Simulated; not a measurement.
# The self-interstitial Ga_i (4-fold void) in Ga2O3 (R-3c) at charge +1

Wanted: the geometry of Ga_i (4-fold void) at charge +1 in Ga2O3 (R-3c), and the states that it brings. We take a cell of 80 host atoms with 1 Ga put in.

Main program and level: unnamed code; plane-wave PAW DFT, PBEsol; relaxation and single points of a defect supercell at fixed charge in a uniform background.

**1. The starting structure**

The cell holds 81 atoms: 33 Ga and 48 O. Its edges and angles: a = 10.665 Å, b = 10.665 Å, c = 10.665 Å, α = 55.9°, β = 55.9°, γ = 55.9°. It derives from Ga2O3 (space group R-3c). Nearest the centre at fractional (0.043, 0.489, 0.447): Ga81 at 0.00 Å, Ga41 at 1.82 Å, O26 at 1.82 Å, O69 at 1.82 Å, O8 at 1.82 Å, Ga33 at 2.18 Å, O75 at 2.42 Å, O17 at 2.42 Å. The cell carries charge +1.

Structure file:

```xyz
81
Lattice="5.0010 2.8873 8.9658 -5.0010 2.8873 8.9658 0.0000 -5.7747 8.9658" Properties=species:S:1:pos:R:3 pbc="T T T"
Ga    0.0000    0.0000   11.5084
Ga    0.0000    0.0000    8.6647
Ga    0.0000    0.0000    1.9403
Ga    0.0000    0.0000    4.7840
O     0.7571    1.5760    5.6036
O     0.9863   -1.4437    5.6036
O    -1.7434   -0.1323    5.6036
O    -0.7571   -1.5760    7.8451
O     1.7434    0.1323    7.8451
O    -0.9863    1.4437    7.8451
Ga    0.0000   -2.8873   15.9913
Ga    0.0000   -2.8873   13.1476
Ga    0.0000   -2.8873    6.4232
Ga    0.0000   -2.8873    9.2670
O     0.7571   -1.3114   10.0866
O     0.9863   -4.3310   10.0866
O    -1.7434   -3.0197   10.0866
O    -0.7571   -4.4633   12.3280
O     1.7434   -2.7550   12.3280
O    -0.9863   -1.4437   12.3280
Ga   -2.5005    1.4437   15.9913
Ga   -2.5005    1.4437   13.1476
Ga   -2.5005    1.4437    6.4232
Ga   -2.5005    1.4437    9.2670
O    -1.7434    3.0197   10.0866
O    -1.5142    0.0000   10.0866
O    -4.2439    1.3114   10.0866
O    -3.2576   -0.1323   12.3280
O    -0.7571    1.5760   12.3280
O    -3.4868    2.8873   12.3280
Ga   -2.5005   -1.4437   20.4742
Ga   -2.5005   -1.4437   17.6305
Ga   -2.5005   -1.4437   10.9061
Ga   -2.5005   -1.4437   13.7499
O    -1.7434    0.1323   14.5695
O    -1.5142   -2.8873   14.5695
O    -4.2439   -1.5760   14.5695
O    -3.2576   -3.0197   16.8109
O    -0.7571   -1.3114   16.8109
O    -3.4868    0.0000   16.8109
Ga    2.5005    1.4437   15.9913
Ga    2.5005    1.4437   13.1476
Ga    2.5005    1.4437    6.4232
Ga    2.5005    1.4437    9.2670
O     3.2576    3.0197   10.0866
O     3.4868    0.0000   10.0866
O     0.7571    1.3114   10.0866
O     1.7434   -0.1323   12.3280
O     4.2439    1.5760   12.3280
O     1.5142    2.8873   12.3280
Ga    2.5005   -1.4437   20.4742
Ga    2.5005   -1.4437   17.6305
Ga    2.5005   -1.4437   10.9061
Ga    2.5005   -1.4437   13.7499
O     3.2576    0.1323   14.5695
O     3.4868   -2.8873   14.5695
O     0.7571   -1.5760   14.5695
O     1.7434   -3.0197   16.8109
O     4.2439   -1.3114   16.8109
O     1.5142    0.0000   16.8109
Ga    0.0000    2.8873   20.4742
Ga    0.0000    2.8873   17.6305
Ga    0.0000    2.8873   10.9061
Ga    0.0000    2.8873   13.7499
O     0.7571    4.4633   14.5695
O     0.9863    1.4437   14.5695
O    -1.7434    2.7550   14.5695
O    -0.7571    1.3114   16.8109
O     1.7434    3.0197   16.8109
O    -0.9863    4.3310   16.8109
Ga    0.0000    0.0000   24.9572
Ga    0.0000    0.0000   22.1134
Ga    0.0000    0.0000   15.3891
Ga    0.0000    0.0000   18.2328
O     0.7571    1.5760   19.0524
O     0.9863   -1.4437   19.0524
O    -1.7434   -0.1323   19.0524
O    -0.7571   -1.5760   21.2938
O     1.7434    0.1323   21.2938
O    -0.9863    1.4437   21.2938
Ga   -2.2294   -1.0461    8.7786
```

The host's dielectric constants go in as inputs: (4.48, 4.48, 4.34) for the electrons alone, (13.08, 13.08, 18.82) with the ions, computed on the host (DFPT, PBEsol).

The cell's shortest repeat is 10.0 Å.

**2. Geometry, PBEsol**

Each atom starts 0.05 Å or so off its site in a random direction. Forces are taken at one point at (¼, ¼, ¼). The cell holds 1 electron fewer than the neutral one, with a uniform background that keeps it neutral on the whole.

Contents of qp1.relax/input.yaml:

```yaml
crystal:
  lattice:
    - [2.50051634, 1.4436738, 4.48291352]
    - [-2.50051634, 1.4436738, 4.48291352]
    - [0.0, -2.88734754, 4.48291354]
  atoms:
    - { symbol: Ga, position: [0.85572467, 0.85572467, 0.85572467] }
    - { symbol: Ga, position: [0.64427533, 0.64427533, 0.64427533] }
    - { symbol: Ga, position: [0.14427533, 0.14427533, 0.14427533] }
    - { symbol: Ga, position: [0.35572467, 0.35572467, 0.35572467] }
    - { symbol: O, position: [0.75, 0.4472156, 0.0527844] }
    - { symbol: O, position: [0.4472156, 0.0527844, 0.75] }
    - { symbol: O, position: [0.0527844, 0.75, 0.4472156] }
    - { symbol: O, position: [0.25, 0.5527844, 0.9472156] }
    - { symbol: O, position: [0.9472156, 0.25, 0.5527844] }
    - { symbol: O, position: [0.5527844, 0.9472156, 0.25] }
  supercell: [2, 2, 2]
  defects:
    - { interstitial: { symbol: Ga, position: [0.043095, 0.488884, 0.447135] } }
total_charge: 1
basis:
  ecutwfc: 420
  xc_grid: 2
hamiltonian:
  xc: pbesol
  pseudopotentials: { kind: paw, paw: { folder: soft_1 }, xc_functional: pbe }
kpoints:
  mp_grid: { grid: [1, 1, 1], shift: [0.25, 0.25, 0.25] }
scf:
  occupations: { method: fixed }
  max_iter: 60
output:
  forces: true
  charged_corrections:
    epsilon: [4.48, 4.48, 4.34]
    static_epsilon: [13.08, 13.08, 18.82]
relax:
  f_tol: 0.02
  max_steps: 80
  random_displacement: { amplitude: 0.05, seed: 8174 }
checkpoint:
  write: "../qp1.relax.run"
  compress: false
  write_wavefunctions: true
  write_every: 100000
```

Launch:

```sh
> dft run input.yaml --threads 4 --pin off --max-ram 15073MiB --backend cpu --events-out ev --progress --plain --runs-dir out
```

Numbers of over 12 decimals in the logs are rounded to 6 here.

The program printed:

```text
[... repeated set-up lines and file paths are left out, and long positions are rounded to six places ...]
Engine: dft, aarch64-unknown-linux-gnu
Pseudopotentials: kind: paw
Pseudopotential: Ga, paw, valence charge 13, recommended cutoff 420 eV (normal), soft_1/Ga.paw
Pseudopotential: O, paw, valence charge 6, recommended cutoff 420 eV (normal), soft_1/O.paw
Functional definition: PBEsol
  exchange = pbesol_x
  correlation = pbesol_c
Crystal: 81 atoms, lattice volume = 776.784 Å³
Basis set: ecut = 420 eV, 15215 PW (Γ), exchange–correlation on 144×144×144 points (8 copies of the dense FFT grid, shifted against one another)
Bands: 439, of which v1, the nominal top of the filled ones, is band 358 counted from 1 (357 counted from 0)
Symmetry: 1 space group operations
k-points: 1
Non-local potential: Ga, projectors of the file, l = 0: 2, l = 1: 2, l = 2: 3, l = 3: 1
Non-local potential: O, projectors of the file, l = 0: 2, l = 1: 2, l = 2: 1
PAW form: soft (Blöchl's): semilocal exchange-correlation on the pseudo side does not see the compensation charge
PAW frozen core: Ga, regenerated for the run's functional, and the local potential with it (the file was generated under x = pbe(κ = 0.804, μ = 0.219515), c = pbe(β = 0.066725))
PAW frozen core: O, regenerated for the run's functional, and the local potential with it (the file was generated under x = pbe(κ = 0.804, μ = 0.219515), c = pbe(β = 0.066725))
PAW one-centre angular grid: Ga, 590 points (default); XC on 64 Gauss nodes
PAW one-centre angular grid: O, 110 points (default); XC on 64 Gauss nodes
Initial density: superposition of atomic densities (chi_scale 0.1, normalization cell, long waves kept (reshape's long-wave potential 0.40 eV rms))
Initial wavefunctions: pseudopotential atomic-orbital guess
Functional: x = pbesol(κ = 0.804, μ = 0.123457), c = pbesol(β = 0.046)
SCF iter   1: F=—  HF=-150495.133942 eV  |F-HF|=—  |Δ(HF+E_count)|=         —  Δρ=1.24e-1  dr2=5.63e1  ethr=3.10e-3  ⟨swp⟩=5.0  Hψ=1268  notcnv=0  defer=79
preconditioner: auto → Resta (q_TF=auto, 2.691 Å⁻¹)  ε∞=4.5  [insulator: Δε(μ)=1.780 eV  Ē_g=19.119 eV  n_scr=276 (ndim 8)  ℏωp=35.7 eV  f_vac=0.000  ε∞_Penn≈4.5]
SCF iter   2: F=—  HF=-150480.490518 eV  |F-HF|=—  |Δ(HF+E_count)|=    1.46e1  Δρ=5.59e-2  dr2=1.14e1  ethr=3.10e-3  ⟨swp⟩=3.0  Hψ=829  notcnv=0  defer=77
SCF iter   3: F=—  HF=-150475.836635 eV  |F-HF|=—  |Δ(HF+E_count)|=    4.65e0  Δρ=1.77e-2  dr2=1.74e0  ethr=1.60e-3  ⟨swp⟩=2.0  Hψ=839  notcnv=0  defer=77
SCF iter   4: F=—  HF=-150475.034807 eV  |F-HF|=—  |Δ(HF+E_count)|=   8.02e-1  Δρ=4.75e-3  dr2=1.85e-1  ethr=2.43e-4  ⟨swp⟩=3.0  Hψ=726  notcnv=0  defer=79
SCF iter   5: F=—  HF=-150475.126754 eV  |F-HF|=—  |Δ(HF+E_count)|=   9.19e-2  Δρ=3.22e-3  dr2=6.47e-2  ethr=2.59e-5  ⟨swp⟩=3.0  Hψ=839  notcnv=0  defer=79
SCF iter   6: F=—  HF=-150475.137489 eV  |F-HF|=—  |Δ(HF+E_count)|=   1.07e-2  Δρ=1.11e-3  dr2=9.55e-3  ethr=9.04e-6  ⟨swp⟩=3.0  Hψ=725  notcnv=0  defer=79
SCF iter   7: F=—  HF=-150475.135278 eV  |F-HF|=—  |Δ(HF+E_count)|=   2.21e-3  Δρ=5.09e-4  dr2=2.25e-3  ethr=1.33e-6  ⟨swp⟩=2.0  Hψ=723  notcnv=0  defer=79
SCF iter   8: F=—  HF=-150475.135413 eV  |F-HF|=—  |Δ(HF+E_count)|=   1.36e-4  Δρ=1.25e-4  dr2=1.43e-4  ethr=3.15e-7  ⟨swp⟩=2.0  Hψ=796  notcnv=0  defer=79
SCF iter   9: F=—  HF=-150475.135566 eV  |F-HF|=—  |Δ(HF+E_count)|=   1.52e-4  Δρ=9.09e-5  dr2=5.52e-5  ethr=2.00e-8  ⟨swp⟩=2.0  Hψ=721  notcnv=0  defer=79
SCF iter  10: F=-150475.135561 eV  HF=-150475.135560 eV  |F-HF|=1.32e-6  |Δ(HF+E_count)|=   5.69e-6  Δρ=2.08e-5  dr2=2.99e-6  ethr=1.40e-9  ⟨swp⟩=3.0  Hψ=1527  notcnv=0
SCF 1 converged in 10 iterations: F = -150475.135561 eV  dr2 = 2.99e-6
  greatest PAW one-centre occupation: 0.999 electrons in one spin orbital (limit 2), on the Ga atom at site 40 (counted from 0), in its partial waves of l = 2
relax step   1: F+E_penalty+E_count = -150475.13556127 eV  Δ(F+E_penalty+E_count) = +0.000e0 eV  max|allowed force component| = 2.034e1 eV/Å  Δτ_max = 0.0000 Å  (10 SCF iters, dr2 threshold 1.00e-5 eV, accepted)
[... the SCF cycles and remarks between the steps are left out from here to the last step ...]
relax step   2: F+E_penalty+E_count = -150481.53651634 eV  Δ(F+E_penalty+E_count) = -6.401e0 eV  max|allowed force component| = 7.838e0 eV/Å  Δτ_max = 0.1968 Å  (7 SCF iters, dr2 threshold 1.00e-4 eV, accepted)
relax step   3: F+E_penalty+E_count = -150484.11981195 eV  Δ(F+E_penalty+E_count) = -2.583e0 eV  max|allowed force component| = 1.836e0 eV/Å  Δτ_max = 0.1960 Å  (7 SCF iters, dr2 threshold 1.00e-4 eV, accepted)
relax step   4: F+E_penalty+E_count = -150485.04712952 eV  Δ(F+E_penalty+E_count) = -9.273e-1 eV  max|allowed force component| = 6.493e-1 eV/Å  Δτ_max = 0.2000 Å  (6 SCF iters, dr2 threshold 1.00e-4 eV, accepted)
relax step   5: F+E_penalty+E_count = -150485.27058894 eV  Δ(F+E_penalty+E_count) = -2.235e-1 eV  max|allowed force component| = 7.251e-2 eV/Å  Δτ_max = 0.1458 Å  (6 SCF iters, dr2 threshold 2.63e-5 eV, accepted)
SCF iter   1: F=—  HF=-150485.275216 eV  |F-HF|=—  |Δ(HF+E_count)|=         —  Δρ=1.10e-3  dr2=3.24e-3  ethr=6.98e-6  ⟨swp⟩=5.0  Hψ=1046  notcnv=0  defer=79
SCF iter   2: F=—  HF=-150485.274318 eV  |F-HF|=—  |Δ(HF+E_count)|=   8.99e-4  Δρ=5.42e-4  dr2=7.58e-4  ethr=4.53e-7  ⟨swp⟩=3.0  Hψ=788  notcnv=0  defer=79
SCF iter   3: F=—  HF=-150485.274183 eV  |F-HF|=—  |Δ(HF+E_count)|=   1.34e-4  Δρ=1.19e-4  dr2=9.44e-5  ethr=1.06e-7  ⟨swp⟩=2.0  Hψ=704  notcnv=0  defer=75
SCF iter   4: F=—  HF=-150485.273358 eV  |F-HF|=—  |Δ(HF+E_count)|=   8.25e-4  Δρ=3.28e-5  dr2=8.12e-6  ethr=1.32e-8  ⟨swp⟩=2.0  Hψ=722  notcnv=0  defer=75
SCF iter   5: F=—  HF=-150485.273362 eV  |F-HF|=—  |Δ(HF+E_count)|=   3.19e-6  Δρ=1.81e-5  dr2=1.92e-6  ethr=1.13e-9  ⟨swp⟩=2.0  Hψ=722  notcnv=0  defer=75
SCF iter   6: F=—  HF=-150485.273361 eV  |F-HF|=—  |Δ(HF+E_count)|=   5.20e-7  Δρ=3.74e-6  dr2=1.20e-7  ethr=2.67e-10  ⟨swp⟩=2.0  Hψ=721  notcnv=0  defer=75
SCF iter   7: F=-150485.273361 eV  HF=-150485.273361 eV  |F-HF|=1.47e-8  |Δ(HF+E_count)|=   3.72e-8  Δρ=1.94e-6  dr2=2.32e-8  ethr=1.40e-11  ⟨swp⟩=4.0  Hψ=1166  notcnv=0
SCF 6 converged in 7 iterations: F = -150485.273361 eV  dr2 = 2.32e-8
relax step   6: F+E_penalty+E_count = -150485.27336103 eV  Δ(F+E_penalty+E_count) = -2.772e-3 eV  max|allowed force component| = 6.813e-3 eV/Å  Δτ_max = 0.0077 Å  (7 SCF iters, accepted)
NSCF: frozen V_eff on 1 k-points
the band table was solved once a step of the walk had ended and its energy, with any forces and stress, was formed, with the checks that follow a solve (1612 applications of the Hamiltonian). They found nothing against the state; [...]
SCF converged after 7 iterations
Free energy (F): -150485.273361 eV
Harris-Foulkes:  -150485.273361 eV  (|F-HF|=1.47e-8)
Internal energy: -150485.273361 eV  (E = F + TS)
E sigma→0 (E₀):  -150485.273361 eV
Fermi energy:    12.264162 eV
--- Per-component energies (eV) ---
  E_band       = 122.686800
  E_kinetic    = 11835.657670
  E_local      = -51915.393852  (includes V_loc(G=0)·N_el)
  E_nonlocal   = -317.890310
  E_hartree    = 31373.869364
  E_xc         = -5439.546243
  E_vxc        = -6181.969325  (∫ρ·V_xc dr)
  E_paw        = -72262.124889  (= ΣΔE_a)
  E_vpaw       = -16045.497805  (= ΣTr[D̂ρ^β])
  E_aug_tail   = 0.030815  (compensation charges beyond the density's cutoff)
  E_ewald      = -63790.048048
  E_core_change = 30.172131  (= ΣΔE_core)
  E_smearing   = -0.000000  (= −TS)
  E_closure    = 0.000000  (closes the sum)
  E_deformation_potential = 18.925702  (in the stress; not in F)
  Σ components = -150485.273361   (vs F -150485.273361, Δ=0.00e0)
--- Forces (eV/Å), atoms counted from 1 ---
  atom   1  Ga     0.00478541     0.00235469     0.00188089
  atom   2  Ga     0.00270268     0.00342957    -0.00225811
  [... 5 atoms left out ...]
  atom   8  O     -0.00213741     0.00011500     0.00010508
  [... 8 atoms left out ...]
  atom  17  O     -0.00118785     0.00070176     0.00104947
  [... 8 atoms left out ...]
  atom  26  O      0.00156374    -0.00456644     0.00184979
  [... 6 atoms left out ...]
  atom  33  Ga    -0.00330439     0.00197589     0.00262554
  [... 7 atoms left out ...]
  atom  41  Ga     0.00140470     0.00193617    -0.00546261
  [... 18 atoms left out ...]
  atom  60  O     -0.00113851     0.00085142    -0.00086341
  [... 8 atoms left out ...]
  atom  69  O      0.00549863    -0.00100775     0.00040455
  [... 5 atoms left out ...]
  atom  75  O      0.00220192     0.00222913     0.00212683
  [... 5 atoms left out ...]
  atom  81  Ga    -0.00154190     0.00056441    -0.00136874
  max |Σ_I F_I| component: 3.44e-5 eV/Å
--- Charged-cell corrections in eV (Makov–Payne, q = +1.000 e, ε = [13.080, 13.080, 18.820]) ---
  F (periodic)     = -150485.273361  (uncorrected; the corrections below are reported, never added to it)
  E_corr1          = +0.153049  (monopole, q²α_M/2ε̄L, of the cell on which ε is isotropic)
  F Makov-Payne    = -150485.120312  (F + E_corr1; no measured alignment; for a localised charge, not one spread in a band: unchecked)
  no potential alignment in this run, which stands beside a crystal: run the host's input off dft write-host-input, and read the two finished runs by dft place-levels (neither reads a slab, a wire or a sheet, whose cell leaves a vacuum)
--- Band table (eV) ---
  k-point 0: bands = ["-9.7562", "-9.2841", "-9.0496", "-8.8620", [... 431 left out ...] "20.9522", "21.0142", "21.0145", "21.1535"]
--- Relaxed structure (6 steps of the walk, 6 accepted, 0 SCFs on fresh bases) ---
  F+E_penalty+E_count = -150485.27336103 eV   max|allowed force component| = 6.813e-3 eV/Å
  atoms:
    - { symbol: Ga, position: [0.428821, 0.427003, 0.427547] }
    - { symbol: Ga, position: [0.329408, 0.316077, 0.316605] }
    [... 5 atoms left out ...]
    - { symbol: O, position: [0.116781, 0.294051, 0.462599] }
    [... 8 atoms left out ...]
    - { symbol: O, position: [0.037153, 0.383105, 0.705997] }
    [... 8 atoms left out ...]
    - { symbol: O, position: [0.205792, 0.537514, 0.382908] }
    [... 6 atoms left out ...]
    - { symbol: Ga, position: [0.090002, 0.590320, 0.590204] }
    [... 7 atoms left out ...]
    - { symbol: Ga, position: [0.909427, 0.409886, 0.409798] }
    [... 18 atoms left out ...]
    - { symbol: O, position: [0.793731, 0.462711, 0.616979] }
    [... 8 atoms left out ...]
    - { symbol: O, position: [0.962303, 0.617135, 0.293928] }
    [... 5 atoms left out ...]
    - { symbol: O, position: [0.882722, 0.706139, 0.537334] }
    [... 5 atoms left out ...]
    - { symbol: Ga, position: [-0.000220, 0.500095, 0.499942] }
```

Run time: 2.4 min. Hardware: 4 threads of Arm Neoverse V1, shared host; peak memory 2.2 GiB.

The steps of the relaxation:

```
step  energy less that of the first step (eV)  largest force component (eV/Å)
   1                                   0.0000                         20.3376
   2                                  -6.4010                          7.8382
   3                                  -8.9843                          1.8364
   4                                  -9.9116                          0.6493
   5                                 -10.1350                          0.0725
   6                                 -10.1378                          0.0068
```

The atoms that moved most (Å, from the sites as typed, ahead of the random displacement, the mean shift of all atoms taken out):

```
atom      dx      dy      dz  length
Ga81  -0.268  -0.393   0.185   0.510
Ga41   0.003   0.004  -0.489   0.489
Ga33   0.004   0.005   0.485   0.485
Ga42   0.003   0.005  -0.267   0.267
Ga34   0.003   0.004   0.262   0.262
 O60   0.146   0.070  -0.015   0.163
 O17   0.018   0.161   0.011   0.163
  O7  -0.024   0.078  -0.138   0.160
```

The largest force component ends at 0.0068 eV/Å, within the tolerance of 0.02 eV/Å. The energy fell by 10.14 eV, counted from the randomly displaced start.

Neighbours of Ga81 at the end:

```
atom  distance (Å)
  O8         1.974
 O26         1.974
 O75         1.974
 O60         1.974
 O17         1.974
 O69         1.974
Ga41         2.427
Ga33         2.427
```

(Part 1 of 2 ends here.)

[Logs are printed without paths, hosts, clocks, repeated set-up lines and the standing remarks that a program may print on its own settings, such as how far it seeks lower states.]

[Hosts, paths, dates, database ids (printed as entryN), source tags and the programs' standing remarks are cut or masked in the printed files.]

[A defect's name tells the site on which it was built; relaxed atoms can leave that site.]

[For some hosts the program warned that the k-mesh of the response run may be too coarse for force constants and the static dielectric constant; such warnings are not shown here.]
